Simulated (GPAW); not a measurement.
# Angle-resolved view of monolayer Al2ZnS4, part 4 of 5

Wanted: the bands by layer, the work function or ionisation potential, and valence spectra of monolayer Al2ZnS4.

GPAW 26.7.0; DFT, PBEsol, PAW datasets of GPAW, plane waves, scalar-relativistic.

So far, work function, upper face (eV): step 3 (relaxation) 3.34. Also gap on the k-mesh (eV): step 2 (the crystal that the slab is cut from) 0.364.

### Step 4. Bands by layer (continued)

States with weight above 0.08 nearest the zero at K of the zone, within the window kept, -8.0 to 3.6 eV (levels that the program groups as degenerate share a row):

```csv
E (eV),"weight, total","weight, top","weight, middle","weight, bottom"
-4.88,1.00,0.06,0.85,0.03
-4.32,1.00,0.43,0.20,0.37
-3.99,1.00,0.13,0.76,0.01
-3.16,1.00,0.00,0.03,0.96
-2.58,1.00,0.06,0.61,0.19
-0.67,1.00,0.00,0.02,0.97
0.74,1.00,0.53,0.35,0.01
2.12,1.00,0.71,0.26,0.01
3.15,1.00,0.32,0.61,0.03
3.25,1.00,0.40,0.34,0.14
```

States with weight above 0.08 nearest the zero at Γ of the zone, within the window kept, -8.0 to 3.6 eV (levels that the program groups as degenerate share a row):

```csv
E (eV),"weight, total","weight, top","weight, middle","weight, bottom"
-3.11,2.00,0.06,1.85,0.00
-2.63,2.00,0.02,1.89,0.01
-1.40,1.00,0.08,0.27,0.62
0.09,1.00,0.87,0.10,0.02
0.15,2.00,0.00,0.01,1.99
1.46,1.00,0.15,0.74,0.05
1.94,1.00,0.04,0.89,0.01
2.59,2.00,1.76,0.20,0.00
2.85,1.00,0.70,0.08,0.00
3.55,1.00,0.01,0.10,0.88
```

States with weight above 0.08 nearest the zero at M of the zone, within the window kept, -8.0 to 3.6 eV (levels that the program groups as degenerate share a row):

```csv
E (eV),"weight, total","weight, top","weight, middle","weight, bottom"
-4.30,1.00,0.55,0.37,0.03
-3.08,1.00,0.05,0.57,0.24
-2.85,1.00,0.03,0.89,0.02
-1.39,1.00,0.00,0.02,0.98
-0.88,1.00,0.04,0.08,0.86
-0.10,1.00,0.84,0.09,0.04
0.49,1.00,0.23,0.69,0.03
1.40,1.00,0.59,0.34,0.03
2.88,1.00,0.27,0.56,0.07
3.64,1.00,0.15,0.51,0.29
```

The largest force component on a free atom is 0.058 eV/Å, a little over the usual target of 0.03 eV/Å. The work function differs by 0.11 eV from that of the relaxation's coarser mesh, a measure of the mesh error.

### Step 5. Maps in the surface zone

Analysers record intensity over the zone at fixed energy, so the same weights are taken on a square grid of wave vectors.

File run.py:

```python
import json
import numpy as np
from ase import Atoms
from ase.parallel import paropen
from gpaw import GPAW, PW, FermiDirac, Mixer, MixerDif, setup_paths

setup_paths.insert(0, '.')
atoms = Atoms(['S', 'Al', 'S', 'Al', 'S', 'Zn', 'S'],
              cell=[[3.684874, 0.0, 0.0], [-1.842437, 3.191194, 0.0], [0.0, 0.0, 23.997147]],
              scaled_positions=[[-0.0, -1e-06, 0.687702], [0.666667, 0.333334, 0.648962], [0.666666, 0.333333, 0.556913], [0.333333, 0.666666, 0.497536], [0.0, 0.0, 0.451465], [0.0, -0.0, 0.340672], [0.666667, 0.333333, 0.315495]],
              pbc=(True, True, False))
params = dict(mode=PW(420),
              xc='PBEsol',
              kpts={'size': (12, 12, 1), 'gamma': True},
              occupations=FermiDirac(0.02),
              nbands=-9,
              maxiter=200,
              txt='gs.txt',
              mixer=Mixer(0.05, 8, 80),
              poissonsolver={'dipolelayer': 'xy'})
atoms.calc = calc = GPAW(**params)
atoms.get_potential_energy()
ef = calc.get_fermi_level()
nk, ns = len(calc.get_ibz_k_points()), calc.get_number_of_spins()
out = dict(free=atoms.get_potential_energy(force_consistent=True), ef=ef, nel=calc.get_number_of_electrons(), cell=atoms.cell[:], frac=atoms.get_scaled_positions(wrap=False),
           eig=[[calc.get_eigenvalues(k, s) for k in range(nk)] for s in range(ns)], forces=atoms.get_forces(apply_constraint=False))
out['v'] = calc.get_electrostatic_potential().mean(axis=(0, 1))
kpts = [[0.283925, -0.262102, 0.0], [0.343598, -0.291938, 0.0], [0.403271, -0.321774, 0.0], [0.462944, -0.351611, 0.0], ..., [0.0, 0.0, 0.0]]  # list cut here
bands = calc.fixed_density(kpts=kpts, symmetry='off', txt='bands.txt', convergence={'bands': -2})
out['band_e'] = [[bands.get_eigenvalues(k, s) for k in range(len(kpts))] for s in range(ns)]
bands.write('bands.gpw', mode='all')
with paropen('out.json', 'w') as f:
    json.dump(out, f, default=lambda a: a.tolist())
```

The run is started by

```
$ gpaw-setup -f PBEsol S > setup.log
$ gpaw-setup -f PBEsol Al > setup.log
$ gpaw-setup -f PBEsol Zn > setup.log
$ OMP_NUM_THREADS=1 mpirun -n 4 gpaw python run.py > run.log
```

Numbers of over 12 decimals in the logs are rounded to 6 here.

The log of the run:

```text
__  _  _
 | _ |_)|_||  |
 |__||  | ||/\| - 26.7.0

units:  Angstrom and eV
cores:  4
OpenMP: True

Versions:

Paths:

Git-hashes:

OMP_NUM_THREADS: 1

Environment variables:
  GPAW_CPUPY:          False
  GPAW_DEBUG:          False
  GPAW_MPI_BACKEND:    cgpaw
  GPAW_MPI_OPTIONS:    None
  GPAW_NO_C_EXTENSION: False
  GPAW_NO_GPU_MPI:     False
  GPAW_TRACE:          False
  GPAW_USE_GPUS:       False

Input parameters:
  mode=PW(ecut=420.0),
  kpts=MonkhorstPack(size=(12, 12, 1), gamma=True),
  maxiter=200,
  mixer=Pulay(name='pulay', nmaxold=8, beta=0.05, weight=80, sigma=0.015, g_ss=None),
  nbands=-9,
  occupations=Occupations(name='fermi-dirac', width=0.02, fixmagmom=False),
  poissonsolver=PoissonSolver(dipolelayer='xy'),
  xc=XC(name='PBEsol')

Diagonalizing LCAO Hamiltonian
Converting LCAO to pw mode

       S
            Al

            S
        Al

       S

       Zn
            S

Atoms  # Å, Bohr magnetons
|   | symbol |        x |         y |         z |    initial magnetic moments |
|---|--------|----------|-----------|-----------|-----------------------------|
| 0 |      S | 0.000002 | -0.000003 | 16.502886 | ( 0.0000,  0.0000,  0.0000) |
| 1 |     Al | 1.842437 |  1.063733 | 15.573237 | ( 0.0000,  0.0000,  0.0000) |
| 2 |      S | 1.842435 |  1.063730 | 13.364323 | ( 0.0000,  0.0000,  0.0000) |
| 3 |     Al | 0.000000 |  2.127461 | 11.939445 | ( 0.0000,  0.0000,  0.0000) |
| 4 |      S | 0.000000 |  0.000000 | 10.833872 | ( 0.0000,  0.0000,  0.0000) |
| 5 |     Zn | 0.000000 |  0.000000 |  8.175156 | ( 0.0000,  0.0000,  0.0000) |
| 6 |      S | 1.842439 |  1.063730 |  7.570980 | ( 0.0000,  0.0000,  0.0000) |

Unit cell  # Å
| periodic |         x |        y |         z |   lengths |     angles |
|----------|-----------|----------|-----------|-----------|------------|
|      yes |  3.684874 | 0.000000 |  0.000000 |  3.684874 |  90.000000 |
|      yes | -1.842437 | 3.191194 |  0.000000 |  3.684874 |  90.000000 |
|       no |  0.000000 | 0.000000 | 23.997147 | 23.997147 | 120.000004 |

Number of symmetries: 1
Symmetry operations  # r_c * U_cc + t_c -> r_c
|   | kind |            matrix            |
|---|------|------------------------------|
| 0 |  E   |  1, 0, 0,  0, 1, 0,  0, 0, 1 |

BZ-sampling:
  Number of BZ points: 144
  Number of IBZ points: 74

  Monkhorst-Pack size: [12, 12, 1]
  Monkhorst-Pack shift: [0.041667, 0.041667, 0.0]

K-points  # in reciprocal-cell coordinates
|     |                                coordinates |     weight |
|-----|--------------------------------------------|------------|
|   0 | ( -0.00000000,  -0.00000000,   0.00000000) | 0.00694444 |
|   1 | ( -0.00000000,   0.08333333,   0.00000000) | 0.01388889 |
|   2 | ( -0.00000000,   0.16666667,   0.00000000) | 0.01388889 |
|   3 | ( -0.00000000,   0.25000000,   0.00000000) | 0.01388889 |
|   4 | ( -0.00000000,   0.33333333,   0.00000000) | 0.01388889 |
|   5 | ( -0.00000000,   0.41666667,   0.00000000) | 0.01388889 |
|   6 | ( -0.00000000,   0.50000000,   0.00000000) | 0.00694444 |
|   7 | (  0.08333333,  -0.41666667,   0.00000000) | 0.01388889 |
|   8 | (  0.08333333,  -0.33333333,   0.00000000) | 0.01388889 |
|   9 | (  0.08333333,  -0.25000000,   0.00000000) | 0.01388889 |
| ... |                                            |            |
|  73 | (  0.50000000,   0.50000000,   0.00000000) | 0.00694444 |

Plane wave coefficients: 5556
Cutoff: 420.0 eV

Spin-components: 1 (collinear spins)
Bands:           30
Projectors:      36
Spin-degeneracy: 2
Datatype:        complex128

  Storage: CPU
  Wave functions: 195_963_840 bytes (48_990_960 per core)
  Projectors: 209_028_096 bytes (52_257_024 per core)

Parallelization:
  kpt:    4
  domain: 1
  band:   1

Density:
  Valence electrons: 42.0
  Components: 1
  Grid points: [ 18  18 120]
  Charge: 0.0  # |e|

Potential:
  Grid points: [ 18  18 120]

species:
  S:
    name:    Sulfur
    Z:       16.0
    valence: 6
    core:    10
    charge:  0.0  # [|e|]
    compensation charges:
      type: gauss
      rc: 0.24  # [Å]
      lmax: 2
    cutoffs:
      filter: 1.77  # [Å]
      core: 1.66  # [Å]
    projectors
    | kind |    occ | energy [eV] | rcut [Å] |
    |------|--------|-------------|----------|
    |   3s |  2.000 |     -17.192 |    0.974 |
    |   3p |  4.000 |      -6.978 |    0.979 |
    |    s |        |      10.020 |    0.974 |
    |    p |        |      20.234 |    0.979 |
    |    d |        |       0.000 |    0.900 |

    Using partial waves for S as LCAO basis

  Al:
    name:    Aluminium
    Z:       13.0
    valence: 3
    core:    10
    charge:  0.0  # [|e|]
    compensation charges:
      type: gauss
      rc: 0.34  # [Å]
      lmax: 2
    cutoffs:
      filter: 1.91  # [Å]
      core: 2.36  # [Å]
    projectors
    | kind |    occ | energy [eV] | rcut [Å] |
    |------|--------|-------------|----------|
    |   3s |  2.000 |      -7.715 |    1.085 |
    |   3p |  1.000 |      -2.689 |    1.085 |
    |    s |        |      19.497 |    1.085 |
    |    p |        |      24.522 |    1.085 |
    |    d |        |       0.000 |    1.085 |

    Using partial waves for Al as LCAO basis

  Zn:
    name:    Zinc
    Z:       30.0
    valence: 12
    core:    18
    charge:  0.0  # [|e|]
    compensation charges:
      type: gauss
      rc: 0.37  # [Å]
      lmax: 2
    cutoffs:
      filter: 2.14  # [Å]
      core: 2.28  # [Å]
    projectors
    | kind |    occ | energy [eV] | rcut [Å] |
    |------|--------|-------------|----------|
    |   4s |  2.000 |      -5.996 |    1.286 |
    |   4p |  0.000 |      -1.076 |    1.270 |
    |   3d | 10.000 |     -10.170 |    1.180 |
    |    s |        |      21.215 |    1.286 |
    |    p |        |      26.135 |    1.270 |
    |    d |        |      17.041 |    1.180 |

    Using partial waves for Zn as LCAO basis

Reference energy: -105363.798383  # eV

eigensolver:
  PPCG
  Converge bands: occupied
  niter=2

density mixing:
  Pulay-Mixer
  Linear mixing parameters: 0.05
  Old densities: 8
  Fourier metric: weight=80, sigma=0.015

occupation numbers:
  Fermi-Dirac:
    width: 0.0200  # eV

<gpaw.new.pw.poisson.DipoleLayerPWPoissonSolver object at 0x422d39362fc0>
xc functional:
  name: PBEsol with 2 nearest neighbor stencil

Initialization done in: 1.953 s

convergence criteria:
- Maximum [total energy] change in last 3 cyles: 0.0005 eV / valence electron
- Maximum integral of absolute [dens]ity change: 0.0001 electrons / valence electron
- Maximum integral of absolute [eigenst]ate change: 4e-08 eV^2 / valence electron
maximum number of iterations: 200

SCF iterations
|iter     |     time |      energy | eigst |  dens |
|---------|----------|-------------|-------|-------|
|iter:   1|       0s |  -34.311193 | +0.28 |       |
|iter:   2|       5s |  -34.142261 | -0.94 | -1.01 |
|iter:   3|      10s |  -33.876600 | -2.16 | -1.06 |
|iter:   4|      14s |  -33.390200 | -1.33 | -1.11 |
|iter:   5|      19s |  -33.368318 | -1.95 | -1.38 |
|iter:   6|      24s |  -33.352450 | -2.62 | -1.47 |
|iter:   7|      28s |  -33.345928 | -3.36 | -1.70 |
|iter:   8|      33s |  -33.347617c| -3.53 | -1.79 |
|iter:   9|      38s |  -33.350885c| -3.60 | -2.09 |
|iter:  10|      43s |  -33.344528c| -3.65 | -2.50 |
|iter:  11|      47s |  -33.343719c| -4.47 | -2.80 |
|iter:  12|      52s |  -33.344099c| -4.86 | -2.90 |
|iter:  13|      57s |  -33.343379c| -5.15 | -2.96 |
|iter:  14|      61s |  -33.343478c| -5.49 | -3.27 |
|iter:  15|      66s |  -33.343647c| -6.28 | -3.26 |
|iter:  16|      71s |  -33.343444c| -6.41 | -3.23 |
|iter:  17|      76s |  -33.343406c| -6.36 | -3.58 |
|iter:  18|      80s |  -33.343388c| -7.63c| -3.82 |
|iter:  19|      85s |  -33.343405c| -7.39 | -3.87 |
|iter:  20|      90s |  -33.343390c| -7.84c| -3.98 |
|iter:  21|      95s |  -33.343417c| -7.67c| -4.05c|

Converged in 21 steps
SCF loop duration: 98.894 s (4.709 s/step)
Energy contributions relative to reference atoms: (reference = -105363.798383)

Energy contributions:
  Kinetic:          30.571802
  Coulomb:         -27.563651
  Zero:              0.082218
  External:          0.000000
  Xc:              -36.432796
  Entropy:          -0.001979
  Spinorbit:         0.000000
  ----------------------------
  Free energy:     -33.344407
  Extrapolated:    -33.343417

dipole moment: (-24.803292, -7.455091, 0.216261)  # |e|*Ang

Fermi level: 0.308
Eigenvalues  # (at kpt = [-0.000, -0.000, 0.000])
| band index |      eig [eV] | occ [0-2] |
|------------|---------------|-----------|
|          0 |       -15.807 |     2.000 |
|        ... |               |           |
|         11 |        -4.215 |     2.000 |
|         12 |        -4.215 |     2.000 |
|         13 |        -3.401 |     2.000 |
|         14 |        -2.806 |     2.000 |
|         15 |        -2.806 |     2.000 |
|         16 |        -2.325 |     2.000 |
|         17 |        -2.325 |     2.000 |
|         18 |        -1.091 |     2.000 |
|         19 |         0.399 |     0.021 |
|         20 |         0.462 |     0.001 |
|         21 |         0.462 |     0.001 |
|         22 |         1.762 |     0.000 |
|         23 |         2.248 |     0.000 |
|         24 |         2.901 |     0.000 |
|         25 |         2.901 |     0.000 |
|         26 |         3.153 |     0.000 |
|        ... |               |           |
|         29 |         4.070 |     0.000 |

No gap
No difference between direct/indirect transitions
vacuum-level: 5.202  # V
Workfunctions: 3.230, 6.558 eV (top, bottom)

Forces  # eV/Ang
|        x |        y |        z |
|----------|----------|----------|
| -0.00001 |  0.00001 |  0.01943 |  # S    0
|  0.00001 | -0.00001 | -0.05208 |  # Al   1
|  0.00001 | -0.00001 |  0.02724 |  # S    2
| -0.00000 |  0.00000 | -0.05794 |  # Al   3
| -0.00000 |  0.00000 |  0.02852 |  # S    4
|  0.00002 | -0.00001 | -0.01695 |  # Zn   5
| -0.00002 |  0.00001 |  0.04105 |  # S    6

Force computation time: 0.478  # s

timing:  # [seconds]
  Total:  589.929  # ━━━━━━━━━━━━━━━━━━━━━━━━━━━━━━━━━━━━━━━━━━━━━━━━━━━━━━━━
  Init:     1.587  #
  SCF:     98.894  # ━━━━━━━━━╸
  Forces:   0.478  #

Max RSS: 527.223  # MiB
```

Elapsed: 9.9 min, on 4 MPI ranks of Arm Neoverse V2, shared host; 39 min of CPU time.

A(k, E = -0.30 eV), top over kx and ky. Zero: Fermi level; centre [0, 0, 0]; axes [1, 0, 0], [0, 1, 0].

Values in eV⁻¹, 12 rows by 16 columns, each cell a mean:
```
0.015 0.017 0.013 0.009 0.007 0.006 0.014 0.090 0.090 0.014 0.006 0.007 0.009 0.013 0.017 0.015
0.006 0.005 0.006 0.007 0.008 0.008 0.019 0.158 0.158 0.019 0.008 0.008 0.007 0.006 0.005 0.006
0.023 0.035 0.031 0.016 0.008 0.006 0.012 0.062 0.062 0.012 0.006 0.008 0.016 0.031 0.035 0.023
0.026 0.093 0.195 0.101 0.024 0.007 0.006 0.017 0.017 0.006 0.007 0.024 0.101 0.195 0.093 0.026
0.008 0.022 0.064 0.078 0.037 0.014 0.007 0.011 0.011 0.007 0.014 0.037 0.078 0.064 0.022 0.008
0.008 0.008 0.008 0.009 0.009 0.009 0.013 0.039 0.039 0.013 0.009 0.009 0.009 0.008 0.008 0.008
0.008 0.008 0.008 0.009 0.009 0.009 0.013 0.039 0.039 0.013 0.009 0.009 0.009 0.008 0.008 0.008
0.008 0.022 0.064 0.078 0.037 0.014 0.007 0.011 0.011 0.007 0.014 0.037 0.078 0.064 0.022 0.008
0.026 0.093 0.195 0.101 0.024 0.007 0.006 0.017 0.017 0.006 0.007 0.024 0.101 0.195 0.093 0.026
0.023 0.035 0.031 0.016 0.008 0.006 0.012 0.062 0.062 0.012 0.006 0.008 0.016 0.031 0.035 0.023
0.006 0.005 0.006 0.007 0.008 0.008 0.019 0.158 0.158 0.019 0.008 0.008 0.007 0.006 0.005 0.006
0.015 0.017 0.013 0.009 0.007 0.006 0.014 0.090 0.090 0.014 0.006 0.007 0.009 0.013 0.017 0.015
```
Columns: kx (Å⁻¹) from -1.22 to 1.22; rows upwards: ky (Å⁻¹) from -1.22 to 1.22.

A(k, E = -0.80 eV), top over kx and ky. Zero: Fermi level; centre [0, 0, 0]; axes [1, 0, 0], [0, 1, 0].

Ten even steps from '_' (0.006 eV⁻¹) to '@' (0.121 eV⁻¹):
```
____..==--..____..::::::::::::::..____..--==..____
..____--..________..**++++++**..________..--____..
..____::____________++@@%%@@++____________::____..
..____::____________**%%##%%**____________::____..
..__..--..________..++======++..________..--..__..
__..::++++::____..::..........::..____::++++::..__
__..--**@@%%++--..______________..--++%%@@**--..__
__::==##%%**--..______..__..______..--**%%##==::__
::==##@@##==::..____..______..____..::==##@@##==::
....--****::..______________________..::****--....
______..==..__________________________..==..______
________::..__________________________..::________
________....____________..____________....________
________::..__________________________..::________
______..==..__________________________..==..______
....--****::..______________________..::****--....
::==##@@##==::..____..______..____..::==##@@##==::
__::==##%%**--..______..__..______..--**%%##==::__
__..--**@@%%++--..______________..--++%%@@**--..__
__..::++++::____..::..........::..____::++++::..__
..__..--..________..++======++..________..--..__..
..____::____________**%%##%%**____________::____..
..____::____________++@@%%@@++____________::____..
..____--..________..**++++++**..________..--____..
____..==--..____..::::::::::::::..____..--==..____
```
Columns: kx (Å⁻¹) from -1.22 to 1.22; rows upwards: ky (Å⁻¹) from -1.22 to 1.22.

Levels are drawn here with a half width of 0.05 eV, so heights of A(k,E) don't compare between steps with other widths.

In the map at -0.30 eV the intensity peaks 1.02 Å⁻¹ from the map's centre (the map runs past the first zone), and 8 % of the points pass 30 % of that peak; the grid step of 0.10 Å⁻¹ is coarse against sharp contours.

(Part 4 of 5 ends here.)

[Logs are printed without paths, hosts, clocks, repeated set-up lines and the standing remarks that a program may print on its own settings, such as how far it seeks lower states.]

[Hosts, paths, dates, database ids (printed as entryN), source tags and the programs' standing remarks are cut or masked in the printed files.]

[Maps of the electrostatic potential energy from the unnamed code leave out the sawtooth potential of an applied field or a dipole correction, so their vacuum need not be flat; work functions include it.]
